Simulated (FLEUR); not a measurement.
# Calculated records

### Magnetic state of CrSBr from several starts

The structure is orthorhombic, space group Pmmn (No. 59). Conventional cell: a = 3.540 Å, b = 4.755 Å, c = 8.394 Å, α = 90.00°, β = 90.00°, γ = 90.00°. Nearest to Cr lie 4 S at 2.39 to 2.42 Å and 2 Br at 2.51 Å. Nearest to S lie 4 Cr at 2.39 to 2.42 Å. Nearest to Br lie 2 Cr at 2.51 Å. Farther neighbours and most contacts between anions are not listed.

```xyz
6
Lattice="3.5405 0.0000 0.0000 0.0000 4.7555 0.0000 0.0000 0.0000 8.3940" Properties=species:S:1:pos:R:3 pbc="T T T"
Cr    1.7702    0.0000    7.3762
Cr    0.0000    2.3777    1.0178
S     1.7702    2.3777    7.8023
S     0.0000    0.0000    0.5918
Br    0.0000    0.0000    5.5901
Br    1.7702    2.3777    2.8040
```

```
method                                                                      : PBE with U = 3.5 eV on Cr d; all-electron FLAPW, Dirac cores, scalar-relativistic bands (and 1 further level or step)
program                                                                     : FLEUR MaX-R8.1
settings of one run                                                         : kmax 4.31 1/bohr, gmax 12.9 1/bohr, muffin tin radii Cr: 2.67, S: 1.74, Br: 1.97 bohr, lmax Cr: [10, 8], S: [6, 4], Br: [8, 6], hist occupations, smearing width 0.1 eV, mixer Anderson, mixing 0.05, max iterations 120, stop 0.0001 me/bohr³, collinear spin, 8×6×4 k-mesh, double counting FLL, mesh matched on, starting moments 3 3 0 0 0 0 μB
cost                                                                        : 3 runs, 1.7 h in all on 4 MPI ranks of Arm Neoverse V1, shared host (the runs of this entry)
notes                                                                       : The run is spin-polarised, with a total moment of 6.00 μB a cell. Only 2 starts were tried; other patterns of signs, canted and longer-period orders were not.
lowest state found                                                          : ferromagnetic (initial ferro ++)
largest site spin moment                                                    : 3.21 μB
next finished state                                                         : antiferromagnetic, 52.4 meV a seeded atom higher
orbital moment on the atom of largest spin, along its spin (spin–orbit run) : -0.0171 μB
```

The lowest state found is ferromagnetic, reached from the start ferro ++, with moments up to 3.21 μB. The next finished state costs 52 meV a seeded atom.

[Logs and program files are shortened in this print: banners, set-up blocks, solver, clock and traceback lines can be left out without a mark of their own.]

[Logs are printed without paths, hosts, clocks, repeated set-up lines and the standing remarks that a program may print on its own settings, such as how far it seeks lower states.]

[Hosts, paths, dates, database ids (printed as entryN), source tags and the programs' standing remarks are cut or masked in the printed files.]

[Where a cell is said to come from a database of computed structures, the database is the Materials Project.]
